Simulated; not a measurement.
**Preparing BiPO4 (P2_1/m) as a host crystal**

Before any defect goes in: BiPO4 (P2_1/m) at rest, and how it screens a charge.

Calculated with an electronic-structure code; plane-wave PAW DFT, PBEsol; relaxation of the host's cell and atoms, in the first sound run; inputs show where later runs differ.

Report form: the programs' logs are mostly left out.

## (1) Set-up

It takes space group P2_1/m (No. 11, monoclinic). Conventional cell: a = 4.781 Å, b = 7.283 Å, c = 4.812 Å, α = 90.00°, β = 94.90°, γ = 90.00°. Nearest to Bi lie 7 O at 2.37 to 2.77 Å. P has 4 O at 1.54 to 1.56 Å nearest. O has 1 P at 1.56 Å and 2 Bi at 2.38 to 2.46 Å nearest. Nearest to O lie 1 P at 1.54 Å and 1 Bi at 2.37 Å. Nearest to O lie 1 P at 1.54 Å and 2 Bi at 2.43 to 2.77 Å. Farther neighbours and most contacts between anions are not listed.

## (2) Host cell relaxation

Lattice and positions are set free, within the symmetry that the program keeps.

File cell/input.yaml:

```yaml
crystal:
  lattice:
    - [4.780516, 0.0, 0.0]
    - [0.0, 7.283071, 0.0]
    - [-0.410671, 0.0, 4.794019]
  atoms:
    - { symbol: Bi, position: [0.131194, 0.75, 0.136933] }
    - { symbol: Bi, position: [0.868806, 0.25, 0.863067] }
    - { symbol: P, position: [0.659958, 0.75, 0.667883] }
    - { symbol: P, position: [0.340042, 0.25, 0.332117] }
    - { symbol: O, position: [0.810469, 0.585127, 0.825316] }
    - { symbol: O, position: [0.29687, 0.25, 0.646656] }
    - { symbol: O, position: [0.189531, 0.085127, 0.174684] }
    - { symbol: O, position: [0.189531, 0.414873, 0.174684] }
    - { symbol: O, position: [0.810469, 0.914873, 0.825316] }
    - { symbol: O, position: [0.70313, 0.75, 0.353344] }
    - { symbol: O, position: [0.340029, 0.75, 0.692886] }
    - { symbol: O, position: [0.659971, 0.25, 0.307114] }
basis:
  ecutwfc: 420
  xc_grid: 2
hamiltonian:
  xc: pbesol
kpoints:
  mp_grid: { grid: [6, 4, 6] }
scf:
  occupations: { method: fixed }
  max_iter: 100
relax:
  f_tol: 0.005
  max_steps: 60
  cell: {}
output:
  forces: true
  stress: true
checkpoint:
  write: "../cell.run"
  compress: false
  write_wavefunctions: false
  write_every: 100000
```

Started as:

```console
dft run input.yaml --threads 4 --pin off --max-ram 13189MiB --backend cpu --events-out ev --progress --plain --runs-dir out
```

Elapsed: 83 s, on 4 threads of Arm Neoverse V1, shared host; peak memory 0.76 GiB.

The steps of the relaxation:

| step | energy less that of the first step (eV) | largest force component (eV/Å) | pressure (GPa) | volume (Å³) |
| --- | --- | --- | --- | --- |
| 1 | 0.0000 | 0.2868 | -2.84 | 166.91 |
| 2 | -0.0123 | 0.3113 | 4.17 | 154.44 |
| 3 | -0.0863 | 0.1006 | -0.31 | 161.66 |
| 4 | -0.0924 | 0.0807 | 0.11 | 160.93 |
| 5 | -0.0962 | 0.1027 | -0.13 | 160.18 |
| 6 | -0.0971 | 0.0744 | -0.05 | 160.15 |
| 7 | -0.0978 | 0.0079 | 0.00 | 160.50 |
| 8 | -0.0977 | 0.0032 | -0.01 | 160.53 |
| 9 | -0.0777 | 0.0034 | -0.24 | 160.53 |
| 10 | -0.0800 | 0.0044 | 0.00 | 160.04 |
| 11* | -0.0780 | 0.0044 | -0.01 | 160.04 |

Relaxation steps marked * repeat the geometry before them on a plane-wave basis chosen anew for their cell, so energy and pressure can jump there. The log counts 2 steps on a newly chosen plane-wave basis, not all of them marked here; energy and pressure can jump at such steps. Relaxation step 2 was tried and not accepted.

The run keeps the 4 symmetry operations that it works with, so distortions that break them were not tested.

| cell as run | before | after | change |
| --- | --- | --- | --- |
| a (Å) | 4.781 | 4.722 | -1.2 % |
| b (Å) | 7.283 | 7.198 | -1.2 % |
| c (Å) | 4.812 | 4.730 | -1.7 % |
| β (°) | 94.90 | 95.50 | +0.6 % |
| volume (Å³/atom) | 13.91 | 13.34 | -4.1 % |

The atoms that moved most (Å, as changes of fractional coordinates times the final cell):

| atom | dx | dy | dz | length |
| --- | --- | --- | --- | --- |
| O10 | -0.035 | 0.000 | -0.095 | 0.101 |
| O6 | 0.035 | 0.000 | 0.095 | 0.101 |
| O7 | -0.018 | -0.024 | 0.072 | 0.078 |
| O8 | -0.018 | 0.024 | 0.072 | 0.078 |
| O9 | 0.018 | 0.024 | -0.072 | 0.078 |
| O5 | 0.018 | -0.024 | -0.072 | 0.078 |
| P3 | 0.002 | 0.000 | -0.065 | 0.065 |
| P4 | -0.002 | 0.000 | 0.065 | 0.065 |

Numbers from this step:

| Quantity | Value |
| --- | --- |
| pressure | -0.007576 GPa |

The relaxation ends with a largest force component of 0.0044 eV/Å and a pressure of -0.01 GPa.

## (3) Dielectric tensors of the host

The response to a uniform electric field gives the electronic dielectric tensor.

This step: plane-wave PAW DFPT, PBEsol; dielectric tensors, Born charges and zone-centre modes of the host.

File eps/input.yaml:

```yaml
crystal:
  lattice:
    - [4.7219534686, 0.0, -0.0240187853]
    - [0.0, 7.1984227149, 0.0]
    - [-0.4297268048, 0.0, 4.7106718229]
  atoms:
    - { symbol: Bi, position: [0.1361467365, 0.75, 0.1335743561] }
    - { symbol: Bi, position: [0.8638532635, 0.25, 0.8664256439] }
    - { symbol: P, position: [0.6591961453, 0.75, 0.6541582834] }
    - { symbol: P, position: [0.3408038547, 0.25, 0.3458417166] }
    - { symbol: O, position: [0.8128863393, 0.5818098641, 0.810014224] }
    - { symbol: O, position: [0.3060409736, 0.25, 0.6668842184] }
    - { symbol: O, position: [0.1871136607, 0.0818098641, 0.189985776] }
    - { symbol: O, position: [0.1871136607, 0.4181901359, 0.189985776] }
    - { symbol: O, position: [0.8128863393, 0.9181901359, 0.810014224] }
    - { symbol: O, position: [0.6939590264, 0.75, 0.3331157816] }
    - { symbol: O, position: [0.3366843072, 0.75, 0.6823871015] }
    - { symbol: O, position: [0.6633156928, 0.25, 0.3176128985] }
basis:
  ecutwfc: 420
hamiltonian:
  xc: pbesol
kpoints:
  mp_grid: { grid: [5, 4, 5] }
scf:
  occupations: { method: fixed }
  max_iter: 100
phonons:
  method: dfpt
  dielectric: true
  rigid_motions: translations
```

The job ended after 5.7 min (4 threads; peak memory 2.4 GiB; 22 min of CPU time).

Electronic dielectric tensor:

```
4.41 0.00 0.02
0.00 4.08 0.00
0.02 0.00 4.45
```

Static dielectric tensor:

```
 43.13   0.00 -29.93
  0.00  29.24   0.00
-29.93   0.00  48.65
```

The principal values of the electronic dielectric tensor are 4.08, 4.41 and 4.45. The principal values of the static dielectric tensor are 15.83, 29.24 and 75.95.

## (4) Primitive cell on a dense mesh

A dense mesh gives the host's converged energy, against which the supercell's sampling is tested.

This step: plane-wave PAW DFT, PBEsol; single point of the host's primitive cell on a dense mesh.

dense/input.yaml, as its differences from eps/input.yaml of step 3:

```diff
@@ -20,2 +20,3 @@
   ecutwfc: 420
+  xc_grid: 2
 hamiltonian:
@@ -23,9 +24,5 @@
 kpoints:
-  mp_grid: { grid: [5, 4, 5] }
+  mp_grid: { grid: [6, 4, 6] }
 scf:
-  occupations: { method: fixed }
-  max_iter: 100
-phonons:
-  method: dfpt
-  dielectric: true
-  rigid_motions: translations
+  occupations: { method: fermi_dirac, width: 0.01 }
+  max_iter: 80
```

Wall time 6.3 s (4 threads); peak memory 0.71 GiB; 25 s of CPU time.

## (5) Self-consistent run

This step: plane-wave PAW DFT, PBEsol; single point of the defect-free supercell, a test of its k-points.

System of this step: BiPO4 (P2_1/m). Symmetry: P2_1/m, No. 11, monoclinic system. The conventional cell has a = 4.722 Å, b = 7.198 Å, c = 4.730 Å, α = 90.00°, β = 95.50°, γ = 90.00°. Nearest to Bi lie 8 O at 2.37 to 2.71 Å. Nearest to P lie 4 O at 1.54 to 1.56 Å. O has 1 P at 1.56 Å and 2 Bi at 2.39 to 2.41 Å nearest. Nearest to O lie 1 P at 1.54 Å and 2 Bi at 2.37 to 2.71 Å. Nearest to O lie 1 P at 1.54 Å and 2 Bi at 2.42 to 2.68 Å. Farther neighbours and most contacts between anions are not listed.

File pristine.sampling/input.yaml:

```yaml
crystal:
  lattice:
    - [-0.4297268048, 7.1984227149, 4.7106718229]
    - [4.2922266638, 0.0, 4.6866530376]
    - [4.7219534686, 7.1984227149, -0.0240187853]
  atoms:
    - { symbol: Bi, position: [0.3737138098, 0.7598605463, 0.3762861902] }
    - { symbol: Bi, position: [0.8737138098, 0.2598605463, 0.8762861902] }
    - { symbol: Bi, position: [0.1262861902, 0.7401394537, 0.1237138098] }
    - { symbol: Bi, position: [0.6262861902, 0.2401394537, 0.6237138098] }
    - { symbol: P, position: [0.372481069, 0.2816772144, 0.377518931] }
    - { symbol: P, position: [0.872481069, 0.7816772144, 0.877518931] }
    - { symbol: P, position: [0.127518931, 0.2183227856, 0.122481069] }
    - { symbol: P, position: [0.627518931, 0.7183227856, 0.622481069] }
    - { symbol: O, position: [0.2894688744, 0.5205453496, 0.2923409897] }
    - { symbol: O, position: [0.7894688744, 0.0205453496, 0.7923409897] }
    - { symbol: O, position: [0.3054216224, 0.361462596, 0.9445783776] }
    - { symbol: O, position: [0.8054216224, 0.861462596, 0.4445783776] }
    - { symbol: O, position: [0.0423409897, 0.1476447863, 0.0394688744] }
    - { symbol: O, position: [0.5423409897, 0.6476447863, 0.5394688744] }
    - { symbol: O, position: [0.2105311256, 0.9794546504, 0.2076590103] }
    - { symbol: O, position: [0.7105311256, 0.4794546504, 0.7076590103] }
    - { symbol: O, position: [0.4576590103, 0.3523552137, 0.4605311256] }
    - { symbol: O, position: [0.9576590103, 0.8523552137, 0.9605311256] }
    - { symbol: O, position: [0.1945783776, 0.138537404, 0.5554216224] }
    - { symbol: O, position: [0.6945783776, 0.638537404, 0.0554216224] }
    - { symbol: O, position: [0.0478513971, 0.6345357044, 0.7021486029] }
    - { symbol: O, position: [0.5478513971, 0.1345357044, 0.2021486029] }
    - { symbol: O, position: [0.4521486029, 0.8654642956, 0.7978513971] }
    - { symbol: O, position: [0.9521486029, 0.3654642956, 0.2978513971] }
basis:
  ecutwfc: 420
  xc_grid: 2
hamiltonian:
  xc: pbesol
kpoints:
  mp_grid: { grid: [1, 1, 1], shift: [0.25, 0.25, 0.25] }
scf:
  occupations: { method: fermi_dirac, width: 0.01 }
  max_iter: 80
```

Wall time 0.99 s (4 threads); peak memory 0.51 GiB; 3.4 s of CPU time.

This step gave:

* energy over dense mesh: -0.06375 eV/atom

## (6) Defect free supercell relaxed from its symmetric sites

This cell, the one that will hold the defects, is built from the relaxed host. Its coarser k-points can move the atoms a little, so it is relaxed from the symmetric sites, as the reference for the test of stability.

This step: plane-wave PAW DFT, PBEsol; relaxation of the defect-free supercell from its symmetric sites.

pristine.symmetric/input.yaml, as its differences from pristine.sampling/input.yaml of step 5:

```diff
@@ -36,3 +36,3 @@
 kpoints:
-  mp_grid: { grid: [1, 1, 1], shift: [0.25, 0.25, 0.25] }
+  mp_grid: { grid: [2, 2, 2], shift: [0.5, 0.5, 0.5] }
 scf:
@@ -40 +40,12 @@
   max_iter: 80
+output:
+  forces: true
+relax:
+  f_tol: 0.01
+  max_steps: 60
+  escape_saddle: false
+checkpoint:
+  write: "../pristine.symmetric.run"
+  compress: false
+  write_wavefunctions: false
+  write_every: 100000
```

Run time: 22 s. Hardware: 4 threads; peak memory 0.99 GiB; 82 s of CPU time.

Relaxation path:

| step | energy less that of the first step (eV) | largest force component (eV/Å) |
| --- | --- | --- |
| 1 | 0.0000 | 0.0286 |
| 2 | -0.0004 | 0.0224 |
| 3 | -0.0005 | 0.0228 |
| 4 | -0.0007 | 0.0158 |
| 5 | -0.0008 | 0.0090 |
| 6 | -0.0008 | 0.0090 |
| 7 | -0.0009 | 0.0155 |
| 8 | -0.0009 | 0.0248 |
| 9 | -0.0010 | 0.0170 |
| 10 | -0.0011 | 0.0083 |
| 11 | -0.0011 | 0.0083 |

The atoms that moved most (Å):

| atom | dx | dy | dz | length |
| --- | --- | --- | --- | --- |
| O22 | 0.023 | 0.000 | -0.050 | 0.056 |
| O23 | -0.023 | 0.000 | 0.050 | 0.056 |
| O21 | 0.023 | 0.000 | -0.050 | 0.056 |
| O24 | -0.023 | 0.000 | 0.050 | 0.056 |
| O12 | -0.050 | 0.000 | 0.019 | 0.053 |
| O20 | 0.050 | 0.000 | -0.019 | 0.053 |
| O11 | -0.050 | 0.000 | 0.019 | 0.053 |
| O19 | 0.050 | 0.000 | -0.019 | 0.053 |

The relaxed structure:

```xyz
24
Lattice="-0.4297 7.1984 4.7107 4.2922 0.0000 4.6867 4.7220 7.1984 -0.0240" Properties=species:S:1:pos:R:3 pbc="T T T"
Bi    4.8942    5.3988    5.3085
Bi    4.8942   12.5973    5.3085
Bi    3.6903    1.7996    4.0648
Bi    3.6903    8.9980    4.0648
P     2.8569    5.3987    3.0437
P     7.1492   12.5971    7.7304
P     1.4353    1.7998    1.6430
P     5.7275    8.9982    6.3296
O     3.5055    4.1881    3.7829
O     3.5055   11.3865    3.7829
O     5.8309    8.9982    3.1293
O     5.4012    8.9982    7.8399
O     0.7868    0.5890    0.9039
O     5.0791    7.7874    5.5906
O     5.0789    3.0104    5.5905
O     5.0789   10.2088    5.5905
O     3.5054    6.6094    3.7828
O     7.7976   13.8079    8.4694
O     3.1833    5.3987    1.5334
O     2.7536    5.3987    6.2440
O     6.0418    5.3986    3.1320
O     1.3198    5.3986    3.1560
O     7.2646    8.9982    6.2173
O     2.5427    8.9982    6.2413
```

First to last step the energy falls by 0.001 eV; the largest move, 0.06 Å, is that of O22 and 3 other atoms alike.

## (7) Defect free supercell relaxed from displaced atoms

This step: plane-wave PAW DFT, PBEsol; relaxation of the defect-free supercell from random displacements, a test of the host's stability.

pristine.rattled/input.yaml, as its differences from pristine.symmetric/input.yaml of step 6:

```diff
@@ -44,6 +44,6 @@
   f_tol: 0.01
-  max_steps: 60
-  escape_saddle: false
+  max_steps: 120
+  random_displacement: { amplitude: 0.08, seed: 1825 }
 checkpoint:
-  write: "../pristine.symmetric.run"
+  write: "../pristine.rattled.run"
   compress: false
```

Elapsed: 22 s, on 4 threads; peak memory 0.92 GiB; 86 s of CPU time.

Relaxation path:

| step | energy less that of the first step (eV) | largest force component (eV/Å) |
| --- | --- | --- |
| 1 | 0.0000 | 5.8097 |
| 2 | -1.0649 | 4.1957 |
| 3 | -1.6566 | 0.0837 |
| 4 | -1.6605 | 0.0114 |
| 5 | -1.6607 | 0.0017 |

The atoms that moved most (Å, from the sites as typed, ahead of the random displacement, the mean shift of all atoms taken out):

| atom | dx | dy | dz | length |
| --- | --- | --- | --- | --- |
| O24 | -0.020 | 0.000 | 0.048 | 0.052 |
| O23 | -0.020 | 0.000 | 0.048 | 0.052 |
| O21 | 0.020 | 0.000 | -0.046 | 0.050 |
| O22 | 0.020 | -0.001 | -0.046 | 0.050 |
| O11 | -0.044 | 0.000 | 0.018 | 0.048 |
| O12 | -0.044 | 0.000 | 0.018 | 0.048 |
| O19 | 0.043 | 0.001 | -0.018 | 0.046 |
| O20 | 0.043 | -0.001 | -0.019 | 0.046 |

Final coordinates:

```
Bi P O
1.0
    -0.42973    7.19842    4.71067
     4.29223    0.00000    4.68665
     4.72195    7.19842   -0.02402
Bi P O
4 4 16
Direct
  0.37125 0.76357 0.37751
  0.87124 0.26356 0.87753
  0.12775 0.74129 0.12103
  0.62777 0.24129 0.62101
  0.36767 0.28413 0.38110
  0.86767 0.78412 0.88110
  0.13144 0.22075 0.11736
  0.63144 0.72075 0.61736
  0.28620 0.52288 0.29439
  0.78640 0.02287 0.79419
  0.31141 0.36127 0.93738
  0.81142 0.86128 0.43739
  0.04446 0.15021 0.03616
  0.54449 0.65022 0.53612
  0.21267 0.98201 0.20432
  0.71266 0.48202 0.70431
  0.45459 0.35468 0.46237
  0.95439 0.85467 0.96258
  0.18789 0.14334 0.56098
  0.68779 0.64342 0.06088
  0.04087 0.63381 0.70798
  0.54078 0.13390 0.20789
  0.45845 0.87127 0.79033
  0.95847 0.37126 0.29035
```

The relaxation ends 69 meV an atom lower than the displaced start, with a largest force component of 0.0017 eV/Å.

## (8) Outcome

| Item | Value |
| --- | --- |
| primitive cell vectors, lengths | 4.722, 7.198, 4.730 Å |
| electronic dielectric constant | principal values (4.08, 4.41, 4.45) |
| static dielectric constant | principal values (15.83, 29.24, 75.95) |
| gap on the k-mesh of the response run (PBEsol) | 4.05 eV |
| supercell relaxed in its symmetry less the displaced and relaxed one | 0.000 eV |
| energy an atom at one point at (¼, ¼, ¼) less that on the dense mesh | -0.064 eV |

What this shows: Step 7: The energy fell by 1.661 eV from the randomly displaced start; against the sites as typed, O24 ends farthest off, by 0.05 Å, once the mean shift is taken out. The displaced cell ends within 0.01 eV of the symmetric one relaxed in its symmetry, so no lower structure shows in this supercell. The k-mesh can miss the band edges, so this gap is an upper bound at this level. All at zero temperature.

[Logs are printed without paths, hosts, clocks, repeated set-up lines and the standing remarks that a program may print on its own settings, such as how far it seeks lower states.]

[Hosts, paths, dates, database ids (printed as entryN), source tags and the programs' standing remarks are cut or masked in the printed files.]

[Runs of the host that timed out are not shown.]

[For some hosts the program warned that the k-mesh of the response run may be too coarse for force constants and the static dielectric constant; such warnings are not always shown.]
